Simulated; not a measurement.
# MgO (Fm-3m): H_O, q = +2

One charge state (+2) of a hydrogen on a lattice site in MgO (Fm-3m), run in a cell of 54 host atoms with 1 O taken out and 1 H put in.

Main program and level: unnamed code; plane-wave PAW DFT, r2SCAN; relaxation and single points of a defect supercell at fixed charge in a uniform background.

## Step 1: Starting point

The cell holds 54 atoms: 27 Mg, 26 O and 1 H. Cell: a = 8.919 Å, b = 8.919 Å, c = 8.919 Å, α = 60.0°, β = 60.0°, γ = 60.0°. It derives from MgO (space group Fm-3m). Nearest the centre at fractional (0.500, 0.500, 0.500): H28 at 0.00 Å, Mg51 at 2.10 Å, Mg47 at 2.10 Å, Mg35 at 2.10 Å, Mg45 at 2.10 Å, Mg29 at 2.10 Å, Mg33 at 2.10 Å, O26 at 2.97 Å. The cell carries charge +2.

Structure file:

```xyz
54
Lattice="0.0000 6.3066 6.3066 6.3066 0.0000 6.3066 6.3066 6.3066 0.0000" Properties=species:S:1:pos:R:3 pbc="T T T"
Mg    0.0000    0.0000    0.0000
O     2.1022    2.1022    2.1022
Mg    2.1022    2.1022    0.0000
O     4.2044    4.2044    2.1022
Mg    4.2044    4.2044    0.0000
O     6.3066    6.3066    2.1022
Mg    2.1022    0.0000    2.1022
O     4.2044    2.1022    4.2044
Mg    4.2044    2.1022    2.1022
O     6.3066    4.2044    4.2044
Mg    6.3066    4.2044    2.1022
O     8.4088    6.3066    4.2044
Mg    4.2044    0.0000    4.2044
O     6.3066    2.1022    6.3066
Mg    6.3066    2.1022    4.2044
O     8.4088    4.2044    6.3066
Mg    8.4088    4.2044    4.2044
O    10.5110    6.3066    6.3066
Mg    0.0000    2.1022    2.1022
O     2.1022    4.2044    4.2044
Mg    2.1022    4.2044    2.1022
O     4.2044    6.3066    4.2044
Mg    4.2044    6.3066    2.1022
O     6.3066    8.4088    4.2044
Mg    2.1022    2.1022    4.2044
O     4.2044    4.2044    6.3066
Mg    4.2044    4.2044    4.2044
H     6.3066    6.3066    6.3066
Mg    6.3066    6.3066    4.2044
O     8.4088    8.4088    6.3066
Mg    4.2044    2.1022    6.3066
O     6.3066    4.2044    8.4088
Mg    6.3066    4.2044    6.3066
O     8.4088    6.3066    8.4088
Mg    8.4088    6.3066    6.3066
O    10.5110    8.4088    8.4088
Mg    0.0000    4.2044    4.2044
O     2.1022    6.3066    6.3066
Mg    2.1022    6.3066    4.2044
O     4.2044    8.4088    6.3066
Mg    4.2044    8.4088    4.2044
O     6.3066   10.5110    6.3066
Mg    2.1022    4.2044    6.3066
O     4.2044    6.3066    8.4088
Mg    4.2044    6.3066    6.3066
O     6.3066    8.4088    8.4088
Mg    6.3066    8.4088    6.3066
O     8.4088   10.5110    8.4088
Mg    4.2044    4.2044    8.4088
O     6.3066    6.3066   10.5110
Mg    6.3066    6.3066    8.4088
O     8.4088    8.4088   10.5110
Mg    8.4088    8.4088    8.4088
O    10.5110   10.5110   10.5110
```

Known beforehand: the electronic dielectric constant, 3.23, and the static one, 10.09, from a response run on this crystal (DFPT, PBEsol) at that run's own cell.

The cell's shortest repeat is 8.9 Å.

The total moment is held at 1 μB.

## Step 2: Geometry, r2SCAN

Each atom starts 0.05 Å or so off its site in a random direction: a symmetric start keeps its symmetry, and would miss off-centre moves and Jahn–Teller distortions. Forces are taken at one point at (¼, ¼, ¼). The cell holds 2 electrons fewer than the neutral one, with a uniform background that keeps it neutral on the whole. The electron count is odd, so at least one spin is unpaired; this run locks the moment at 1 μB.

Input file qp2_M1.relax/input.yaml:

```yaml
crystal:
  lattice:
    - [0.0, 2.10219755, 2.10219755]
    - [2.10219755, 0.0, 2.10219755]
    - [2.10219755, 2.10219755, 0.0]
  atoms:
    - { symbol: Mg, position: [0.0, 0.0, 0.0] }
    - { symbol: O, position: [0.5, 0.5, 0.5] }
  supercell: [3, 3, 3]
  defects: [{ substitution: { at: 27, symbol: H } }]
total_charge: 2
basis:
  ecutwfc: 500
  xc_grid: 2
hamiltonian:
  xc: r2scan
kpoints:
  mp_grid: { grid: [1, 1, 1], shift: [0.25, 0.25, 0.25] }
magnetization:
  spin_polarized: true
  initial_magnetization: 1
  spin_locking: { lock_magnetization: hard }
scf:
  occupations: { method: fixed }
  max_iter: 60
output:
  forces: true
  charged_corrections: { epsilon: 3.23, static_epsilon: 10.09 }
relax:
  f_tol: 0.02
  max_steps: 80
  random_displacement: { amplitude: 0.05, seed: 9511 }
checkpoint:
  write: "../qp2_M1.relax.run"
  compress: false
  write_wavefunctions: true
  write_every: 100000
```

Command:

```
> dft run input.yaml --threads 4 --pin off --max-ram 7536MiB --backend cpu --events-out ev --progress --plain --runs-dir out
```

Numbers of over 12 decimals in the logs are rounded to 6 here.

The log of the run:

```text
[... repeated set-up lines and file paths are left out, and long positions are rounded to six places ...]
Warning: This run holds its total moment fixed (magnetization.spin_locking.lock_magnetization: hard) and mixes its density by anderson or broyden (scf.mixing.algorithm, typed or taken by auto). [...]
Engine: dft, aarch64-unknown-linux-gnu
Pseudopotentials: kind: paw
Pseudopotential: Mg, paw, valence charge 10, recommended cutoff 500 eV (meta_gga), Mg.paw
Pseudopotential: O, paw, valence charge 6, recommended cutoff 500 eV (meta_gga), O.paw
Pseudopotential: H, paw, valence charge 1, recommended cutoff 500 eV (meta_gga), H.paw
Functional definition: r2SCAN
  parameter k0 = 0.174
  parameter k1 = 0.065
  parameter a1 = 4.9479
  exchange = r2scan_x(k0 = k0, k1 = k1, a1 = a1)
  correlation = r2scan_c
Crystal: 54 atoms, lattice volume = 501.666 Å³
Basis set: ecut = 500 eV, 12675 PW (Γ), exchange–correlation on 144×144×144 points (8 copies of the dense FFT grid, shifted against one another)
Bands: 267, of which v1, the nominal top of the filled ones, is band 213 counted from 1 (212 counted from 0)
Symmetry: 1 space group operations
k-points: 1
Non-local potential: Mg, projectors of the file, l = 0: 3, l = 1: 2, l = 2: 1
Non-local potential: O, projectors of the file, l = 0: 2, l = 1: 2, l = 2: 1
Non-local potential: H, projectors of the file, l = 0: 2, l = 1: 1
PAW form: soft (Blöchl's): semilocal exchange-correlation on the pseudo side does not see the compensation charge
PAW frozen core: Mg, regenerated for the run's functional (the file was generated under x = pbe(κ = 0.804, μ = 0.219515), c = pbe(β = 0.066725))
PAW frozen core: O, regenerated for the run's functional (the file was generated under x = pbe(κ = 0.804, μ = 0.219515), c = pbe(β = 0.066725))
PAW one-centre angular grid: Mg, 302 points (default); XC on 224 Gauss nodes
PAW one-centre angular grid: O, 302 points (default); XC on 160 Gauss nodes
PAW one-centre angular grid: H, 302 points (default); XC on 160 Gauss nodes
Initial density: superposition of atomic densities (chi_scale 0.1, normalization cell, long waves kept (reshape's long-wave potential 0.32 eV rms))
Starting moments: Σ|m| = 1 μB on 54 of 54 sites
Initial wavefunctions: pseudopotential atomic-orbital guess
Functional: x = r2scan, c = r2scan; τ floored in thin density (d = 2e-4 eV/Å³)
SCF iter   1: F=—  HF=-66907.417535 eV  |F-HF|=—  |Δ(HF+E_count)|=         —  Δρ=4.73e-2 (↑4.35e-2 ↓4.73e-2)  dr2=2.20e1  dr2_τ=4.52e-1  dr2_m=8.85e-2  M=1.000 μB ∫|m|=1.040 μB  β_m=1.20  ethr=3.10e-3  ⟨swp⟩=4.0  Hψ=1518  notcnv=0  defer=100
preconditioner: auto → Resta (q_TF=auto, 2.654 Å⁻¹)  ε∞=3.0  [insulator: Δε(μ)=0.037 eV  Ē_g=16.771 eV  n_scr=168 (ndim 8)  ℏωp=24.0 eV  f_vac=0.000  ε∞_Penn≈3.0]
spin=Collinear: Resta preconditioning applied to the charge; magnetization (m = ρ↑ − ρ↓) channel mixes plain (no charge-response kernel on spin).
SCF iter   2: F=—  HF=-66911.616752 eV  |F-HF|=—  |Δ(HF+E_count)|=    4.20e0  Δρ=3.18e-2 (↑3.18e-2 ↓3.10e-2)  dr2=1.13e1  dr2_τ=9.88e-2  dr2_m=1.78e-3  M=1.000 μB ∫|m|=1.164 μB  β_m=1.20  ethr=3.10e-3  ⟨swp⟩=3.0  Hψ=1001  notcnv=0  defer=101  κ⁻¹=1.0e0(r=1)
SCF iter   3: F=—  HF=-66914.682264 eV  |F-HF|=—  |Δ(HF+E_count)|=    3.07e0  Δρ=9.63e-3 (↑8.62e-3 ↓9.63e-3)  dr2=1.10e0  dr2_τ=2.08e-2  dr2_m=7.58e-3  M=1.000 μB ∫|m|=1.197 μB  β_m=1.20  ethr=2.65e-3  ⟨swp⟩=2.0  Hψ=834  notcnv=0  defer=100  κ⁻¹=7.8e-2(r=2)
SCF iter   4: F=—  HF=-66915.546941 eV  |F-HF|=—  |Δ(HF+E_count)|=   8.65e-1  Δρ=4.76e-3 (↑4.49e-3 ↓4.76e-3)  dr2=1.83e-1  dr2_τ=4.16e-3  dr2_m=1.73e-3  M=1.000 μB ∫|m|=1.184 μB  β_m=1.20  ethr=2.59e-4  ⟨swp⟩=3.0  Hψ=971  notcnv=0  defer=104  κ⁻¹=1.2e-2(r=3)
SCF iter   5: F=—  HF=-66915.642906 eV  |F-HF|=—  |Δ(HF+E_count)|=   9.60e-2  Δρ=2.44e-3 (↑2.44e-3 ↓2.22e-3)  dr2=4.91e-2  dr2_τ=8.89e-4  dr2_m=9.50e-4  M=1.000 μB ∫|m|=1.179 μB  β_m=1.20  ethr=4.32e-5  ⟨swp⟩=2.0  Hψ=863  notcnv=0  defer=105  κ⁻¹=3.1e-3(r=4)
SCF iter   6: F=—  HF=-66915.669047 eV  |F-HF|=—  |Δ(HF+E_count)|=   2.61e-2  Δρ=9.88e-4 (↑8.17e-4 ↓9.88e-4)  dr2=7.39e-3  dr2_τ=2.17e-4  dr2_m=4.82e-4  M=1.000 μB ∫|m|=1.180 μB  β_m=1.20  ethr=1.15e-5  ⟨swp⟩=2.0  Hψ=863  notcnv=0  defer=105  κ⁻¹=1.7e-3(r=5)
SCF iter   7: F=—  HF=-66915.676989 eV  |F-HF|=—  |Δ(HF+E_count)|=   7.94e-3  Δρ=4.86e-4 (↑3.92e-4 ↓4.86e-4)  dr2=1.93e-3  dr2_τ=6.14e-5  dr2_m=1.08e-4  M=1.000 μB ∫|m|=1.180 μB  β_m=1.20  ethr=1.74e-6  ⟨swp⟩=2.0  Hψ=863  notcnv=0  defer=105  κ⁻¹=2.0e-4(r=6)
SCF iter   8: F=—  HF=-66915.678497 eV  |F-HF|=—  |Δ(HF+E_count)|=   1.51e-3  Δρ=2.85e-4 (↑2.85e-4 ↓2.85e-4)  dr2=5.28e-4  dr2_τ=2.70e-5  dr2_m=2.57e-5  M=1.000 μB ∫|m|=1.180 μB  β_m=1.20  ethr=4.54e-7  ⟨swp⟩=2.0  Hψ=605  notcnv=0  defer=105  κ⁻¹=9.1e-5(r=7)
SCF iter   9: F=—  HF=-66915.679500 eV  |F-HF|=—  |Δ(HF+E_count)|=   1.00e-3  Δρ=1.93e-4 (↑1.74e-4 ↓1.93e-4)  dr2=2.68e-4  dr2_τ=1.06e-5  dr2_m=1.09e-5  M=1.000 μB ∫|m|=1.180 μB  β_m=1.20  ethr=1.24e-7  ⟨swp⟩=2.0  Hψ=780  notcnv=0  defer=105  κ⁻¹=8.6e-6(r=8)
SCF iter  10: F=—  HF=-66915.679973 eV  |F-HF|=—  |Δ(HF+E_count)|=   4.73e-4  Δρ=1.01e-4 (↑7.04e-5 ↓1.01e-4)  dr2=6.74e-5  dr2_τ=2.72e-6  dr2_m=6.51e-6  M=1.000 μB ∫|m|=1.179 μB  β_m=1.20  ethr=6.30e-8  ⟨swp⟩=2.0  Hψ=859  notcnv=0  defer=105  κ⁻¹=3.3e-6(r=8)
SCF iter  11: F=—  HF=-66915.680054 eV  |F-HF|=—  |Δ(HF+E_count)|=   8.02e-5  Δρ=3.18e-5 (↑2.95e-5 ↓3.18e-5)  dr2=7.97e-6  dr2_τ=3.25e-7  dr2_m=4.42e-7  M=1.000 μB ∫|m|=1.179 μB  β_m=1.20  ethr=2.35e-9  ⟨swp⟩=2.0  Hψ=1609  notcnv=0  κ⁻¹=3.1e-5(r=8)
SCF iter  12: F=—  HF=-66915.680065 eV  |F-HF|=—  |Δ(HF+E_count)|=   1.10e-5  Δρ=1.84e-5 (↑1.74e-5 ↓1.84e-5)  dr2=2.95e-6  dr2_τ=8.52e-8  dr2_m=1.12e-7  M=1.000 μB ∫|m|=1.179 μB  β_m=1.20  ethr=1.88e-9  ⟨swp⟩=3.0  Hψ=1389  notcnv=0  κ⁻¹=1.9e-5(r=8)
SCF iter  13: F=-66915.680068 eV  HF=-66915.680067 eV  |F-HF|=8.76e-7  |Δ(HF+E_count)|=   2.45e-6  Δρ=1.07e-5 (↑9.20e-6 ↓1.07e-5)  dr2=9.08e-7  dr2_τ=2.49e-8  dr2_m=3.15e-8  M=1.000 μB ∫|m|=1.179 μB  ethr=6.95e-10  ⟨swp⟩=3.0  Hψ=992  notcnv=0
SCF 1 converged in 13 iterations: F = -66915.680068 eV  dr2 = 9.08e-7
  greatest PAW one-centre occupation: 1.000 electrons in one spin orbital (limit 2), on the Mg atom at site 18 (counted from 0), in its partial waves of l = 0
relax step   1: F+E_penalty+E_count = -66915.68006788 eV  Δ(F+E_penalty+E_count) = +0.000e0 eV  max|allowed force component| = 2.110e0 eV/Å  Δτ_max = 0.0000 Å  (13 SCF iters, dr2 threshold 1.00e-5 eV, accepted)
[... the SCF cycles and remarks between the steps are left out from here to the last step ...]
[...]
SCF iter   6: F=—  HF=-66917.079726 eV  |F-HF|=—  |Δ(HF+E_count)|=   1.17e-6  Δρ=1.01e-5 (↑6.11e-6 ↓1.01e-5)  dr2=6.34e-7  dr2_τ=1.80e-8  dr2_m=7.77e-8  M=1.000 μB ∫|m|=1.180 μB  β_m=1.20  ethr=8.03e-10  ⟨swp⟩=2.0  Hψ=846  notcnv=0  defer=100  κ⁻¹=1.8e-3(r=5)
SCF iter   7: F=—  HF=-66917.079726 eV  |F-HF|=—  |Δ(HF+E_count)|=   1.92e-7  Δρ=5.79e-6 (↑4.89e-6 ↓5.79e-6)  dr2=2.15e-7  dr2_τ=2.32e-9  dr2_m=4.00e-9  M=1.000 μB ∫|m|=1.180 μB  β_m=1.20  ethr=1.49e-10  ⟨swp⟩=1.5  Hψ=539  notcnv=0  defer=100  κ⁻¹=1.7e-4(r=6)
SCF iter   8: F=—  HF=-66917.079727 eV  |F-HF|=—  |Δ(HF+E_count)|=   1.18e-7  Δρ=4.22e-6 (↑2.98e-6 ↓4.22e-6)  dr2=9.17e-8  dr2_τ=1.23e-9  dr2_m=3.75e-9  M=1.000 μB ∫|m|=1.180 μB  β_m=1.20  ethr=2.35e-11  ⟨swp⟩=3.0  Hψ=1302  notcnv=0  κ⁻¹=5.6e-5(r=7)
SCF iter   9: F=—  HF=-66917.079727 eV  |F-HF|=—  |Δ(HF+E_count)|=   3.93e-8  Δρ=2.75e-6 (↑1.89e-6 ↓2.75e-6)  dr2=3.64e-8  dr2_τ=3.20e-10  dr2_m=1.49e-9  M=1.000 μB ∫|m|=1.180 μB  β_m=1.20  ethr=2.16e-11  ⟨swp⟩=3.0  Hψ=1175  notcnv=0  κ⁻¹=3.1e-5(r=8)
SCF iter  10: F=—  HF=-66917.079727 eV  |F-HF|=—  |Δ(HF+E_count)|=   9.69e-9  Δρ=2.23e-6 (↑1.39e-6 ↓2.23e-6)  dr2=2.27e-8  dr2_τ=1.37e-10  dr2_m=9.48e-10  M=1.000 μB ∫|m|=1.180 μB  β_m=1.20  ethr=8.58e-12  ⟨swp⟩=3.0  Hψ=1130  notcnv=0  κ⁻¹=1.8e-5(r=8)
SCF iter  11: F=—  HF=-66917.079727 eV  |F-HF|=—  |Δ(HF+E_count)|=   5.14e-9  Δρ=1.82e-6 (↑1.17e-6 ↓1.82e-6)  dr2=1.52e-8  dr2_τ=9.01e-11  dr2_m=5.66e-10  M=1.000 μB ∫|m|=1.180 μB  β_m=1.20  ethr=5.34e-12  ⟨swp⟩=2.5  Hψ=1021  notcnv=0  κ⁻¹=5.8e-5(r=8)
SCF iter  12: F=-66917.079727 eV  HF=-66917.079727 eV  |F-HF|=8.00e-10  |Δ(HF+E_count)|=   7.09e-9  Δρ=9.82e-7 (↑7.18e-7 ↓9.82e-7)  dr2=5.16e-9  dr2_τ=4.88e-11  dr2_m=1.71e-10  M=1.000 μB ∫|m|=1.180 μB  ethr=3.57e-12  ⟨swp⟩=3.0  Hψ=1138  notcnv=0
SCF 6 converged in 12 iterations: F = -66917.079727 eV  dr2 = 5.16e-9
relax step   6: F+E_penalty+E_count = -66917.07972660 eV  Δ(F+E_penalty+E_count) = -3.690e-4 eV  max|allowed force component| = 5.510e-3 eV/Å  Δτ_max = 0.0024 Å  (12 SCF iters, accepted)
NSCF: frozen V_eff on 1 k-points
the band table was solved once a step of the walk had ended and its energy, with any forces and stress, was formed, with the checks that follow a solve (2205 applications of the Hamiltonian). They found nothing against the state; [...]
iter 1 solved again at ethr=1.19e-12 eV; its pass at ethr=3.10e-3 eV (dr2=5.08e-9 eV) is discarded
SCF iter   1: F=—  HF=-66917.079727 eV  |F-HF|=—  |Δ(HF+E_count)|=         —  Δρ=9.84e-7 (↑7.17e-7 ↓9.84e-7)  dr2=5.17e-9  dr2_τ=4.89e-11  dr2_m=1.72e-10  M=1.000 μB ∫|m|=1.180 μB  β_m=1.20  ethr=1.19e-12  ⟨swp⟩=2.5  Hψ=1874  notcnv=0
SCF iter   2: F=-66917.079727 eV  HF=-66917.079727 eV  |F-HF|=7.57e-10  |Δ(HF+E_count)|=  5.97e-10  Δρ=8.63e-7 (↑5.89e-7 ↓8.63e-7)  dr2=3.68e-9  dr2_τ=2.50e-11  dr2_m=1.02e-10  M=1.000 μB ∫|m|=1.180 μB  ethr=1.19e-12  ⟨swp⟩=2.0  Hψ=829  notcnv=0
SCF 7 converged in 2 iterations: F = -66917.079727 eV  dr2 = 3.68e-9
NSCF: frozen V_eff on 1 k-points
the band table was solved once a step of the walk had ended and its energy, with any forces and stress, was formed, with the checks that follow a solve (1546 applications of the Hamiltonian). They found nothing against the state; [...]
SCF converged after 2 iterations
Stability not checked: this state was not tested for a lower state beside it, because the mixer in use, unlike msr1, does not test its closes by its own steps (another_mixer; see scf.mixing.algorithm and scf.lower_state_search)
Magnetization: 1.0000 μB (213.0000 up, 212.0000 down)
Absolute magnetization: 1.1821 μB (∫|ρ↑−ρ↓|, with the PAW one-centre terms)
Spin contamination: 0.0011 ħ² per cell (⟨S²⟩ above its minimum at these occupations)
Per-site moments (μB) at R_I (Å): [(-0.000572823, 0.861804), (0.034043, 0.863968), (-0.000394456, 0.866093), [... 51 left out ...]
Free energy (F): -66917.079727 eV
Harris-Foulkes:  -66917.079727 eV  (|F-HF|=7.57e-10)
Internal energy: -66917.079727 eV  (E = F + TS)
E sigma→0 (E₀):  -66917.079727 eV
Fermi energy:    7.574135 (↑ 7.536777, ↓ 7.574135) eV
--- Per-component energies (eV) ---
  E_band       = -8453.591349
  E_kinetic    = 6739.423725
  E_local      = -43565.455414  (includes V_loc(G=0)·N_el)
  E_nonlocal   = 3800.345853
  E_hartree    = 15166.683547
  E_xc         = -2702.979873
  E_vxc        = -3901.303839  (∫ρ·V_xc dr)
  E_paw        = -12151.829824  (= ΣΔE_a)
  E_vpaw       = -2112.617131  (= ΣTr[D̂ρ^β])
  E_aug_tail   = 0.026398  (compensation charges beyond the density's cutoff)
  E_vtau       = 252.621966  (kinetic-family band-sum trace: ∫τ·v_τ [+ j·A + Jᵃ·Aᵃ] dr)
  E_ewald      = -34201.756055
  E_core_change = -1.538084  (= ΣΔE_core)
  E_smearing   = -0.000000  (= −TS)
  E_closure    = 0.000000  (closes the sum)
  E_deformation_potential = 36.634061  (in the stress; not in F)
  Σ components = -66917.079727   (vs F -66917.079727, Δ=0.00e0)
--- Forces (eV/Å), atoms counted from 1 ---
  atom   1  Mg     0.00020240    -0.00020022    -0.00106274
  atom   2  O      0.00061562     0.00162911    -0.00075627
  [... 9 atoms left out ...]
  atom  12  O     -0.00045206     0.00092611     0.00091947
  [... 15 atoms left out ...]
  atom  28  H      0.00149191    -0.00610727     0.00081296
  atom  29  Mg     0.00031307    -0.00068239     0.00211323
  atom  30  O      0.00062020    -0.00066226     0.00143603
  [... 1 atom left out ...]
  atom  32  O      0.00193030     0.00221532    -0.00212528
  atom  33  Mg    -0.00016871    -0.00299761    -0.00200398
  [... 1 atom left out ...]
  atom  35  Mg     0.00009264     0.00004314    -0.00317717
  [... 9 atoms left out ...]
  atom  45  Mg    -0.00080718     0.00035865    -0.00043282
  [... 1 atom left out ...]
  atom  47  Mg     0.00028063    -0.00481404    -0.00004275
  [... 3 atoms left out ...]
  atom  51  Mg    -0.00173667    -0.00080998     0.00097405
  [... 3 atoms left out ...]
  max |Σ_I F_I| component: 3.23e-2 eV/Å
--- Charged-cell corrections in eV (Makov–Payne, q = +2.000 e, ε = 10.090) ---
  F (periodic)     = -66917.079727  (uncorrected; the corrections below are reported, never added to it)
  E_corr1          = +1.037510  (monopole, q²α_M/2εL)
  F Makov-Payne    = -66916.042217  (F + E_corr1; no measured alignment; for a localised charge, not one spread in a band: unchecked)
  no potential alignment in this run, which stands beside a crystal: run the host's input off dft write-host-input, and read the two finished runs by dft place-levels (neither reads a slab, a wire or a sheet, whose cell leaves a vacuum)
--- Band table (eV) ---
  k-point 0 ↑: bands = ["-67.3564", "-67.3548", "-67.3541", "-67.3537", [... 259 left out ...] "21.1895", "21.2931", "21.3059", "21.4158"]
  k-point 0 ↓: bands = ["-67.3568", "-67.3552", "-67.3544", "-67.3541", [... 259 left out ...] "21.2245", "21.3314", "21.3415", "21.4322"]
--- Relaxed structure (6 steps of the walk, 6 accepted, 0 SCFs on fresh bases) ---
  F+E_penalty+E_count = -66917.07972660 eV   max|allowed force component| = 5.510e-3 eV/Å
  atoms:
    - { symbol: Mg, position: [0.000674, -0.000169, -6.837531571168986e-5] }
    - { symbol: O, position: [0.167031, 0.166714, 0.166412] }
    [... 9 atoms left out ...]
    - { symbol: O, position: [0.170237, 0.499883, 0.830330] }
    [... 15 atoms left out ...]
    - { symbol: H, position: [0.500809, 0.499681, 0.500028] }
    - { symbol: Mg, position: [0.327399, 0.325493, 0.674033] }
    - { symbol: O, position: [0.500485, 0.500102, 0.830272] }
    [... 1 atom left out ...]
    - { symbol: O, position: [0.500749, 0.830433, 0.169341] }
    - { symbol: Mg, position: [0.327388, 0.673762, 0.326319] }
    [... 1 atom left out ...]
    - { symbol: Mg, position: [0.326546, 0.674180, 0.673464] }
    [... 9 atoms left out ...]
    - { symbol: Mg, position: [0.674802, 0.325557, 0.326389] }
    [... 1 atom left out ...]
    - { symbol: Mg, position: [0.673991, 0.325913, 0.673555] }
    [... 3 atoms left out ...]
    - { symbol: Mg, position: [0.673907, 0.674177, 0.325888] }
    [... 3 atoms left out ...]
```

Elapsed: 3.8 min, on 4 threads of Arm Neoverse V1, shared host; peak memory 2.4 GiB.

The steps of the relaxation:

```
step  energy less that of the first step (eV)  largest force component (eV/Å)
   1                                   0.0000                          2.1099
   2                                  -1.0964                          0.7316
   3                                  -1.3930                          0.1166
   4                                  -1.3990                          0.0308
   5                                  -1.3993                          0.0272
   6                                  -1.3997                          0.0055
```

The atoms that moved most (Å, from the sites as typed, ahead of the random displacement, the mean shift of all atoms taken out):

```
atom      dx      dy      dz  length
Mg35   0.092  -0.004   0.001   0.092
Mg45  -0.091   0.004  -0.001   0.092
Mg29  -0.002   0.005  -0.090   0.090
Mg51   0.002  -0.005   0.090   0.090
Mg47  -0.002   0.086  -0.004   0.086
Mg33   0.002  -0.085   0.004   0.086
 O46   0.001  -0.020  -0.018   0.027
 O10  -0.001   0.020   0.018   0.027
```

The largest force component ends at 0.0055 eV/Å, within the tolerance of 0.02 eV/Å. The energy fell by 1.40 eV, counted from the randomly displaced start.

Neighbours of H28 at the end:

```
atom  distance (Å)
Mg47         2.187
Mg33         2.189
Mg51         2.192
Mg29         2.192
Mg45         2.193
Mg35         2.194
 O46         2.945
 O30         2.946
 O40         2.947
 O44         2.947
 O10         2.947
 O24         2.947
 O12         2.947
 O26         2.948
 O22         2.948
 O34         2.949
```

(Part 1 of 2 ends here.)

[Logs are printed without paths, hosts, clocks, repeated set-up lines and the standing remarks that a program may print on its own settings, such as how far it seeks lower states.]

[Hosts, paths, dates, database ids (printed as entryN), source tags and the programs' standing remarks are cut or masked in the printed files.]

[A defect's name tells the site on which it was built; relaxed atoms can leave that site.]

[For some hosts the program warned that the k-mesh of the response run may be too coarse for force constants and the static dielectric constant; such warnings are not shown here.]
